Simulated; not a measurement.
# Charge state 0 of V_Si in Si3N4 (P6_3/m), part 2 of 2

Aim: the structure, spin and electronic states of V_Si in Si3N4 (P6_3/m) with charge 0. The model is a cell of 126 host atoms with 1 Si taken out.

Plane-wave PAW DFT, PBEsol and r2SCAN; relaxation and single points of a defect supercell.

So far: Set-up; Relaxation, PBEsol.

### Step 3. Levels and charges at this geometry

Level of this step: plane-wave PAW DFT, PBEsol; single point of a neutral defect supercell on the structure relaxed with PBEsol; PAW set soft_1.

The relaxed structure is kept and the sampling changed to a 2×2×2 shifted mesh. This run also reports how far each state near the gap is spread, and the spin density at the nuclei.

The sampling is now a 2×2×2 shifted mesh.

q0_M2.point/input.yaml reads:

```yaml
crystal:
  checkpoint: "../q0_M2.relax.run"
  host: checkpoint
basis:
  ecutwfc: 420
  xc_grid: 2
hamiltonian:
  xc: pbesol
  pseudopotentials: { kind: paw, paw: { folder: soft_1 }, xc_functional: pbe }
kpoints:
  mp_grid: { grid: [2, 2, 2], shift: [0.5, 0.5, 0.5] }
magnetization:
  spin_polarized: true
  initial_magnetization: 2
  spin_locking: { lock_magnetization: hard }
scf:
  occupations: { method: fermi_dirac, width: 0.01 }
  max_iter: 100
output:
  forces: true
  eigenvalues: true
  charged_corrections:
    epsilon: [4.29, 4.29, 4.37]
    static_epsilon: [8.29, 8.29, 8.25]
    defect_position: [0.352834, 0.473222, 0.583333]
  eigenstates: { localisation: true }
  populations: true
  efg: {}
  band_densities: [{ bands: [v1, v1] }, { bands: [c1, c1] }]
  write_density: true
  write_potential: true
  volumetric_format: npy
checkpoint:
  read: "../q0_M2.relax.run"
  write: "../q0_M2.point.run"
  compress: false
  write_wavefunctions: false
  write_every: 100000
```

Command:

```bash
> dft run input.yaml --threads 4 --pin off --max-ram 15073MiB --backend cpu --events-out ev --progress --plain --runs-dir out
```

Numbers of over 12 decimals in the logs are rounded to 6 here.

The program printed:

```text
[...]
crystal.checkpoint: the structure is that of <dir>, a `relax` run, at its step 9: its result, under pbesol at a charge of 0 e; 125 atoms read, 0 with a starting moment; crystal.structure_sha256 for this input is
[...]
Crystal: 125 atoms, lattice volume = 1318.628 Å³
Basis set: ecut = 420 eV, 25805 PW (Γ), exchange–correlation on 180×180×120 points (8 copies of the dense FFT grid, shifted against one another)
Bands: 412, of which v1, the nominal top of the filled ones, is band 286 counted from 1 (285 counted from 0)
Symmetry: 1 space group operations
[...]
k-points: 4 of 8 (time reversal used)
[...]
Stability of the state it starts from, as read at its close in the collinear treatment: not read negative (Ritz values of 1 − χ₀K, real part plus size of imaginary part, from 0.41 to 0.43, by its mixing steps under no symmetry); [...]
Starting moments: Σ|m| = 2 μB on 125 of 125 sites; this step starts from the density that it was given
[...]
iter 1 solved again at ethr=5.77e-6 eV; its pass at ethr=3.10e-3 eV (dr2=3.30e-2 eV) is discarded
[...]
SCF iter  13: F=-60330.753309 eV  HF=-60330.753309 eV  |F-HF|=1.62e-8  |Δ(HF+E_count)|=  3.49e-10  Δρ=7.68e-7 (↑5.81e-7 ↓7.68e-7)  dr2=2.32e-8  dr2_m=2.84e-9  M=2.000 μB ∫|m|=3.465 μB  ethr=1.35e-11  ⟨swp⟩=7.8  Hψ=15260  notcnv=0
SCF 1 converged in 13 iterations: F = -60330.753309 eV  dr2 = 2.32e-8
[...]
SCF converged after 13 iterations
[...]
Magnetization: 2.0000 μB (287.0000 up, 285.0000 down)
Absolute magnetization: 3.4723 μB (∫|ρ↑−ρ↓|, with the PAW one-centre terms)
[...]
Per-site moments (μB) at R_I (Å): [(0.000158087, 0.714521), (0.00108113, 0.695252), (5.840059257146325e-5, 0.713938), [... 122 left out ...]
Free energy (F): -60330.753309 eV
[...]
Internal energy: -60330.753266 eV  (E = F + TS)
E sigma→0 (E₀):  -60330.753288 eV
Entropy (-TS):   -0.000043 eV (-0.000 meV/atom)
Fermi energy:    7.880487 (↑ 7.866506, ↓ 7.981795) eV
[...]
--- Forces (eV/Å), atoms counted from 1 ---
  atom   1  Si     0.00764078    -0.01602481    -0.00353945
  atom   2  Si     0.00195621     0.04582718     0.11662551
  [... 45 atoms left out ...]
  atom  48  Si     0.06520744     0.03036873     0.02733201
  [... 2 atoms left out ...]
  atom  51  Si     0.00935829     0.06735854    -0.00401385
  [... 3 atoms left out ...]
  atom  55  Si    -0.06246606    -0.01056857    -0.01147408
  [... 5 atoms left out ...]
  atom  61  N      0.00729053    -0.00906130    -0.00371819
  [... 4 atoms left out ...]
  atom  66  N     -0.02673099     0.02253932    -0.00598484
  [... 3 atoms left out ...]
  atom  70  N     -0.01203709     0.01776655    -0.05397271
  [... 14 atoms left out ...]
  atom  85  Si     0.00246030    -0.01017333     0.00066913
  [... 2 atoms left out ...]
  atom  88  Si    -0.00327614    -0.01372129    -0.01826260
  [... 23 atoms left out ...]
  atom 112  N      0.00227821     0.01564812     0.00280437
  [... 13 atoms left out ...]
  max |Σ_I F_I| component: 3.09e-5 eV/Å
--- PAW observables at the nuclei: V_zz in 10²¹ V/m², potentials from the cell's mean, atoms counted from 1 ---
  [... 2 lines on atoms farther from the defect left out ...]
  atom   2  Si V_zz =    -2.219712   η = 0.3353   by run symmetry: allowed
            electrostatic potential = -1360.055415 V   contact ρ = 12820.694141 e/Å³   contact ρ_s (e/Å³): all electrons +0.088866, valence +0.088900
  [... 90 lines on atoms farther from the defect left out ...]
  atom  48  Si V_zz =    -2.397292   η = 0.2076   by run symmetry: allowed
[...]
atom  51  Si V_zz =    +2.085751   η = 0.3357   by run symmetry: allowed
[...]
atom  55  Si V_zz =    -1.385145   η = 0.2851   by run symmetry: allowed
[...]
atom  61  N  V_zz =    +4.497164   η = 0.0500   by run symmetry: allowed
[...]
atom  66  N  V_zz =    +5.184875   η = 0.6754   by run symmetry: allowed
[...]
atom  70  N  V_zz =    +5.152034   η = 0.6603   by run symmetry: allowed
[...]
atom  85  Si V_zz =    -2.353021   η = 0.2345   by run symmetry: allowed
[...]
atom  88  Si V_zz =    -1.849628   η = 0.6798   by run symmetry: allowed
[...]
atom 112  N  V_zz =    +2.863750   η = 0.5974   by run symmetry: allowed
[...]
--- Band table (eV; the first three rows and the last of 8) ---
[...]
[... further k-points left out ...]
--- Löwdin populations: 125 sites ---
  site symbol       q [e]    m [muB]
     0     Si      2.6441     0.0003
     1     Si      2.6566     0.0035
  [... 45 atoms left out ...]
    47     Si      2.6570    -0.0102
  [... 2 atoms left out ...]
    50     Si      2.6505    -0.0157
  [... 3 atoms left out ...]
    54     Si      2.6495    -0.0157
  [... 5 atoms left out ...]
    60      N      5.5669     0.9299
  [... 4 atoms left out ...]
    65      N      5.6834     0.5657
  [... 3 atoms left out ...]
    69      N      5.7075    -0.3658
  [... 14 atoms left out ...]
    84     Si      2.6527    -0.0117
  [... 2 atoms left out ...]
    87     Si      2.6578    -0.0097
  [... 23 atoms left out ...]
   111      N      5.7054     0.5672
  [... 13 atoms left out ...]
  spilling = 0.014131 (of n_electrons = 572.000000)
--- Band densities, each state counted as filled ---
  window                                       electrons  max residual (eV)  cut levels
  bands: [v1, v1]                    1.000000 + 1.000000             6.6e-5           0
  bands: [c1, c1]                    1.000000 + 1.000000             8.0e-5           0
```

The job ended after 11 min (4 threads of Arm Neoverse V2, shared host; peak memory 9.8 GiB; 41 min of CPU time).

Reading the cycles: dr2 is the Hartree energy of the density residual (eV), the measure of convergence; HF is the Harris–Foulkes estimate of the energy, which meets the free energy F at convergence.

Under PBEsol at a 2×2×2 shifted mesh the largest force component on this structure is 0.13 eV/Å, so it isn't at rest in these settings.

States next to the filling edge at the first k-point, on the run's own zero (eigenstates.tsv). The participation number counts the atoms that a state is spread over, of 125; bands count from 0.

```csv
spin,band,energy (eV),occupation,participation,largest share on,share
down,279,7.449,1.00,29.4,N65,0.08
down,280,7.506,1.00,29.4,N70,0.09
down,281,7.562,1.00,34.3,N60,0.07
down,282,7.579,1.00,42.9,N112,0.09
down,283,7.709,1.00,31.5,N112,0.10
down,284,7.800,1.00,15.0,N112,0.17
down,285,8.154,0.00,5.7,N61,0.37
down,286,8.199,0.00,6.8,N61,0.32
down,287,8.271,0.00,6.8,N66,0.31
down,288,12.472,0.00,92.2,Si3,0.02
down,289,12.564,0.00,110.5,Si52,0.02
up,281,7.448,1.00,29.0,N112,0.14
up,282,7.476,1.00,26.8,N70,0.14
up,283,7.535,1.00,32.3,N23,0.07
up,284,7.571,1.00,34.0,N70,0.12
up,285,7.637,1.00,38.0,N66,0.06
up,286,7.703,1.00,19.0,N70,0.17
up,287,7.944,0.00,4.8,N70,0.45
up,288,12.467,0.00,92.3,Si3,0.02
up,289,12.557,0.00,110.6,Si52,0.02
up,290,12.587,0.00,91.4,Si99,0.03
up,291,12.749,0.00,77.4,Si98,0.03
```

Under PBEsol at the first k-point of a 2×2×2 shifted mesh, the highest filled state is spin down, spread over 15 of 125 atoms, and the lowest empty one, 0.14 eV above it, is spin up, spread over 5 of 125 atoms.

Löwdin populations of the atoms near the centre, and their excess over far atoms of the same element, which can also hold differences between inequivalent host sites (the log counts sites from 0):

```csv
atom,distance from the centre (Å),electrons,excess
N112,1.78,5.705,-0.196
N61,1.81,5.567,-0.335
N70,1.84,5.708,-0.194
N66,1.84,5.683,-0.218
Si85,2.86,2.653,0.009
Si2,2.90,2.657,0.013
Si51,2.99,2.651,0.007
Si88,3.00,2.658,0.014
```

The largest moments in the atoms' spheres: N61 0.61, N66 0.36, N112 0.35, N70 -0.21, N118 0.05, N63 0.05 μB.

Contact couplings A = (2/3) μ0 ge μB gN μN ρs / (2S h), for each element's most abundant magnetic isotope:

```csv
atom,isotope,distance from the centre (Å),contact spin density (e/Å³),A (MHz)
N61,14N,1.81,1.24,29.8
N112,14N,1.78,0.910,21.8
N66,14N,1.84,0.575,13.8
Si51,29Si,2.99,-0.200,13.2
Si85,29Si,2.86,-0.164,10.8
Si55,29Si,3.02,-0.157,10.3
Si90,29Si,3.06,-0.151,10.0
Si48,29Si,3.04,-0.120,7.9
Si46,29Si,3.07,0.118,-7.8
Si2,29Si,2.90,0.0889,-5.9
```

Spin density in the ab plane at fractional z = 0.583, through the centre, with atoms of Si and N within 0.45 Å of it.

Values in units of 1e-1 e/Å³, 13 rows by 16 columns, each cell a mean:
```
 0.0  0.0  0.0  0.0  0.0  0.0  0.0  0.0  0.0  0.0  0.0  0.0  0.0  0.0  0.0  0.0
 0.0  0.0  0.0  0.0  0.0  0.0  0.0  0.0  0.0  0.0  0.0  0.0  0.0  0.0  0.0  0.0
 0.0  0.0  0.0  0.0  0.0  0.0  0.0  0.0  0.0 -0.1  0.0  0.0  0.0  0.0 -0.1  0.0
 0.0  0.0  0.0  0.0  0.0  0.0  0.0  0.0 -0.2  0.0  0.0  0.0  0.0  0.0  0.0  0.0
 0.0  0.0  0.0  0.0  0.0  0.0  0.0  0.0  0.0  0.0  0.0  0.0  0.0  0.0  0.0  0.0
 0.0  0.0  0.0  0.0  0.1  0.0  0.0  0.0  0.0  0.0  0.0  0.0  0.0  0.0  0.0  0.0
 0.0  0.0  0.1  2.4  1.3  0.0  0.0  0.0  0.0 -0.1  0.0  0.0  0.0  0.0  0.0  0.0
 0.0  0.1  2.4  2.1  0.3  0.7  0.4  0.0 -0.1 -0.1  0.0  0.0  0.0  0.0  0.1  0.0
 0.0  0.1  0.3  0.0  0.6  5.2  0.4  0.0  0.0  0.0  0.0  0.0  0.0  0.0  0.0  0.0
 0.0  0.0  0.0  0.0  0.4  1.2  0.1  0.0  0.0  0.0  0.0  0.0  0.0  0.0  0.0  0.0
 0.0  0.0  0.0  0.0  0.0  0.0  0.0  0.0  0.0  0.0  0.0  0.0  0.0  0.0  0.0  0.0
 0.0  0.0  0.0  0.4  0.2  0.0  0.0  0.0  0.0  0.0  0.0  0.0  0.0  0.0  0.0  0.0
 0.0  0.0  0.2  0.1  0.0  0.0  0.0  0.0  0.0  0.0  0.0  0.0  0.0  0.0  0.0  0.0
```
Columns run along a (13.2 Å), rows up along b (13.2 Å). Atoms in or near the plane, at fractional coordinates: Si at (0.02, 0.81), Si at (0.69, 0.14), Si at (0.19, 0.21), Si at (0.53, 0.88), Si at (0.86, 0.55), Si at (0.12, 0.65), Si at (0.46, 0.32), Si at (0.79, 0.98), N at (0.00, 0.67), N at (0.33, 0.33), N at (0.67, 0.00), N at (0.20, 0.44), N at (0.55, 0.12), N at (0.88, 0.79) and more.

Electrostatic potential energy in the ab plane at fractional z = 0.583, through the centre, with atoms of Si and N within 0.45 Å of it. With pseudopotentials it is smooth inside the atoms' cores, unlike the true potential.

Ten even steps from '0' (-38 eV) to '9' (14 eV), each cell a mean:
```
9999998889999999999877621352452589999
9998999999999999986423577863236899999
8767889999988899852542689887788999999
3224799986678998732336899999999875686
5525899720169998765544799999888400352
2368998401599999986101699999887213652
4478755668999999995226899999998788876
0154332589999999998888999999999999861
2542633799999999999999999999999887740
8742357999999999999999999999987422467
8877889999999999999999998889873452589
9999999888999999999997668899852335799
9999986214999999999950048999875543589
9999861027999999998610389999987200489
9999975689998678765567999999996225899
9999999999841045332379999999998888999
9999998877510352452589999999999889999
9999975323667863346899999999899999999
8898733633799887889999998766789999998
8998622347999999999875775322689998668
9998765435899999887300443633789951038
9999984003899999885114632347898720279
9999973147999999998788875458865567899
9999998888999999999999840026332278999
```
Columns run along a (13.2 Å; values clipped at the 3rd and 97th percentile), rows up along b (13.2 Å). Atoms in or near the plane, at fractional coordinates: Si at (0.02, 0.81), Si at (0.69, 0.14), Si at (0.19, 0.21), Si at (0.53, 0.88), Si at (0.86, 0.55), Si at (0.12, 0.65), Si at (0.46, 0.32), Si at (0.79, 0.98), N at (0.00, 0.67), N at (0.33, 0.33), N at (0.67, 0.00), N at (0.20, 0.44), N at (0.55, 0.12), N at (0.88, 0.79) and more.

Valence density in the ab plane at fractional z = 0.583, through the centre, with atoms of Si and N within 0.45 Å of it. It is the smooth field of the valence electrons, not physical close to the nuclei.

Ten even steps from '0' (0.0 e/Å³) to '9' (3.5 e/Å³), each cell a mean:
```
0000000000000000000001378631000000000
0000000000000000000001222100000000000
0000000000000000000000100000000000000
0000000012321000000011100000000123321
0000000279830000001355310000001489631
1110001598410000013898300000002686310
4421012331000000014763100000001221012
9831001100000000001110000000000000037
7420000000000000000000000000000000258
1100000000000000000000000000000001222
0000000000000000000000000000000000100
0000000111000000000002331000000011100
0000013674100000000148951000001245310
0000137972000000001389620000002699410
0000024310001221001332100000003674100
0000000000148852100100000000001110000
0000000001488631000000000000000000000
0000000012332100000000000000000000000
0000000001100000000000000000000000000
0000000111000000000123211000000002331
0000002454100000002699420000000148962
0000015995100000014885211111000279620
0000026752000000012211013542101232100
0000011110000000000000148962100110000
```
Columns run along a (13.2 Å), rows up along b (13.2 Å). Atoms in or near the plane, at fractional coordinates: Si at (0.02, 0.81), Si at (0.69, 0.14), Si at (0.19, 0.21), Si at (0.53, 0.88), Si at (0.86, 0.55), Si at (0.12, 0.65), Si at (0.46, 0.32), Si at (0.79, 0.98), N at (0.00, 0.67), N at (0.33, 0.33), N at (0.67, 0.00), N at (0.20, 0.44), N at (0.55, 0.12), N at (0.88, 0.79) and more.

### Step 4. Single point, r2SCAN

r2SCAN on the same structure is run to see how far the result rests on the functional, though not on the errors that semilocal functionals share; the sampling changes too, to one point at (¼, ¼, ¼), so differences hold both changes.

The sampling is now one point at (¼, ¼, ¼).

q0_M2.r2scan/input.yaml reads:

```yaml
crystal:
  checkpoint: "../q0_M2.relax.run"
  host: checkpoint
basis:
  ecutwfc: 500
  xc_grid: 2
hamiltonian:
  xc: r2scan
  pseudopotentials: { kind: paw, paw: { folder: soft_1 } }
kpoints:
  mp_grid: { grid: [1, 1, 1], shift: [0.25, 0.25, 0.25] }
magnetization:
  spin_polarized: true
  initial_magnetization: 2
  spin_locking: { lock_magnetization: hard }
scf:
  occupations: { method: fermi_dirac, width: 0.01 }
  max_iter: 100
output:
  forces: true
  eigenvalues: true
  charged_corrections:
    epsilon: [4.29, 4.29, 4.37]
    static_epsilon: [8.29, 8.29, 8.25]
    defect_position: [0.352834, 0.473222, 0.583333]
checkpoint:
  write: "../q0_M2.r2scan.run"
  compress: false
  write_wavefunctions: false
  write_every: 100000
```

The program printed:

```text
[...]
Warning: This run holds its total moment fixed (magnetization.spin_locking.lock_magnetization: hard) and mixes its density by anderson or broyden (scf.mixing.algorithm, typed or taken by auto). [...]
[...]
Crystal: 125 atoms, lattice volume = 1318.628 Å³
Basis set: ecut = 500 eV, 33415 PW (Γ), exchange–correlation on 200×200×128 points (8 copies of the dense FFT grid, shifted against one another)
Bands: 412, of which v1, the nominal top of the filled ones, is band 286 counted from 1 (285 counted from 0)
Symmetry: 1 space group operations
[...]
k-points: 1
[...]
Starting moments: Σ|m| = 2.3013 μB on 4 of 125 sites
[...]
Fermi energy:    7.919262 (↑ 7.839573, ↓ 8.011525) eV
[...]
--- Forces (eV/Å), atoms counted from 1 ---
  atom   1  Si    -0.06556039     0.00179046     0.03025478
  atom   2  Si     0.11765262    -0.58981865    -0.80034487
  [... 45 atoms left out ...]
  atom  48  Si    -0.43660239    -0.21924455    -0.53471979
  [... 2 atoms left out ...]
  atom  51  Si     0.42814246    -0.36019306    -0.07381504
  [... 3 atoms left out ...]
  atom  55  Si     0.30409486    -0.15603589    -0.06284817
  [... 5 atoms left out ...]
  atom  61  N      0.05222124     0.14231279     0.08035738
  [... 4 atoms left out ...]
  atom  66  N     -0.19666468    -0.18500439    -0.07500005
  [... 3 atoms left out ...]
  atom  70  N     -0.17016374    -0.10041374     0.12746669
  [... 14 atoms left out ...]
  atom  85  Si     0.30091150    -0.47551509     0.48287363
  [... 2 atoms left out ...]
  atom  88  Si     0.24482527     0.62244920    -0.11175536
  [... 23 atoms left out ...]
  atom 112  N     -0.49213016     0.11157749     0.22401795
  [... 13 atoms left out ...]
  max |Σ_I F_I| component: 1.78e-2 eV/Å
--- Band table (eV) ---
[...]
[key lines of the parts left out:]
SCF converged after 27 iterations
Magnetization: 2.0000 μB (287.0000 up, 285.0000 down)
Free energy (F): -61726.221489 eV
```

It took 4.2 min on 4 threads; peak memory 6.7 GiB; 17 min of CPU time.

Under r2SCAN at one point at (¼, ¼, ¼) the largest force component on this structure is 0.93 eV/Å, so it isn't at rest in these settings. Filled and empty levels lie 0.49 eV apart, against 0.14 eV under PBEsol at the same k-points.

The largest moments in the atoms' spheres: N61 0.63, N66 0.48, N112 0.46, N70 -0.42, N118 0.07, N63 0.05 μB.

### Step 5. Summary of results

```json
{
 "charge": "0",
 "total moment": "2.00 μB, locked in the input",
 "energy gained in the first finished relaxation of this state as set up": "5.04 eV, from the randomly displaced start",
 "largest displacement from the ideal sites (PBEsol)": "0.20 Å",
 "atoms nearest to the centre (PBEsol)": "N 1.78, N 1.81, N 1.84, N 1.84, Si 2.86, Si 2.90 Å",
 "highest filled state at the first k-point": "spin down, spread over 15 of 125 atoms",
 "lowest empty state at the first k-point": "0.14 eV above it, spin up, spread over 5 of 125 atoms",
 "largest moment in an atom's sphere": "0.63 μB on N61",
 "largest contact hyperfine coupling": "30 MHz (14N, N61)"
}
```

In words: At charge 0 the cell relaxes by 5.04 eV from its start (a figure that depends in part on that start) in its first finished relaxation; after the last one (PBEsol) atoms stand up to 0.20 Å from the ideal sites; at the first k-point the highest filled state is spread over 15 of 125 atoms and the lowest empty one lies 0.14 eV above it. place-levels (PBEsol) holds charge 0 at 2 μB (lowest) and 0 μB (0.30 eV over the lowest), and puts (0/−1) at 0.16 eV above the valence top, with a gap of 4.19 eV. The energy fell by 5.038 eV from the randomly displaced start; against the sites as typed, N66 ends farthest off, by 0.20 Å, once the mean shift is taken out. Under PBEsol at a 2×2×2 shifted mesh the largest force component on this structure is 0.13 eV/Å, so it isn't at rest in these settings. Limits: the images are only 8.7 Å apart; PBEsol makes the gap too small and tends to spread out bound carriers; force components of up to 0.13 eV/Å remain in a run at the final settings.

[Logs are printed without paths, hosts, clocks, repeated set-up lines and the standing remarks that a program may print on its own settings, such as how far it seeks lower states.]

[Hosts, paths, dates, database ids (printed as entryN), source tags and the programs' standing remarks are cut or masked in the printed files.]

[A defect's name tells the site on which it was built; relaxed atoms can leave that site.]

[For some hosts the program warned that the k-mesh of the response run may be too coarse for force constants and the static dielectric constant; such warnings are not shown here.]
